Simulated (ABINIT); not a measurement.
Diamond (Fd-3m, 2 atoms a cell), treated twice.

The structure is cubic, space group Fd-3m (No. 227). The conventional cell has a = 3.567 Å, b = 3.567 Å, c = 3.567 Å, α = 90.00°, β = 90.00°, γ = 90.00°. Nearest to C lie 4 C at 1.54 Å.

```xyz
2
Lattice="0.0000 1.7834 1.7834 1.7834 0.0000 1.7834 1.7834 1.7834 0.0000" Properties=species:S:1:pos:R:3 pbc="T T T"
C     0.0000    0.0000    0.0000
C     0.8917    0.8917    0.8917
```

The cell and positions come from the Crystallography Open Database and are kept as given unless a step says otherwise.

The first (ABINIT, G0W0 on LDA, norm-conserving files, 6×6×6 mesh, 58 bands, screening to 244.9 eV, Godby-Needs plasmon pole) moved the gap on the mesh from 4.16 eV to 5.65 eV.

Q: What gap does the second give (ABINIT, evGW0 on LDA, norm-conserving files, 6×6×6 mesh, 58 bands, screening to 244.9 eV, Godby-Needs plasmon pole, carried to self-consistency)?

5.82 eV, that is +0.17 eV from the first. Updating the levels in G widens the gap a little.

The 6×6×6 mesh is coarse for this cell, which bears on the long-range parts of exchange and screening.

Wall times in the study that this comes from, which may hold more runs than are used here (ABINIT, LDA, C, 2 atoms, cutoff 37 Ha), all on 4 MPI ranks of Arm Neoverse V1, shared host:

| run | k-mesh | bands | screening cutoff | frequencies | runs | wall time |
| --- | --- | --- | --- | --- | --- | --- |
| SCF | 10×10×10 | – | – | – | 1 | 3.6 s |
| states at fixed density | 6×6×6 | 66 | – | – | 1 | 4.5 s |
| screening | 6×6×6 | 58 | 9 Ha | plasmon pole | 1 | 10 s |
| G0W0 self-energy | 6×6×6 | 58 | 9 Ha | plasmon pole | 1 | 6.9 s |
| evGW0 self-energy, one cycle | 6×6×6 | 58 | 9 Ha | plasmon pole | 3 | 1.7 min each |

Each time is that of one step. Some steps read the files of earlier runs, which need not all be listed here.

[Paths, hosts, dates, memory and timing lines, banners, echoed tables and standing remarks are left out of the program output.]

[Logs are printed without paths, hosts, clocks, repeated set-up lines and the standing remarks that a program may print on its own settings, such as how far it seeks lower states.]

[Runs of the session that timed out or met a known fault of the program may be left out.]

[Hosts, paths, dates, database ids (printed as entryN), source tags and the programs' standing remarks are cut or masked in the printed files.]

[G0W0 gaps are taken among the corrected bands and points alone; a level outside them can change the order at an edge.]

[Where the unnamed code stands beside ABINIT at settings called matched, ABINIT's density can come from a denser mesh and the files from another edition; pairs whose starting gaps differed by over 0.03 eV were left out, so agreement reads better than it is.]
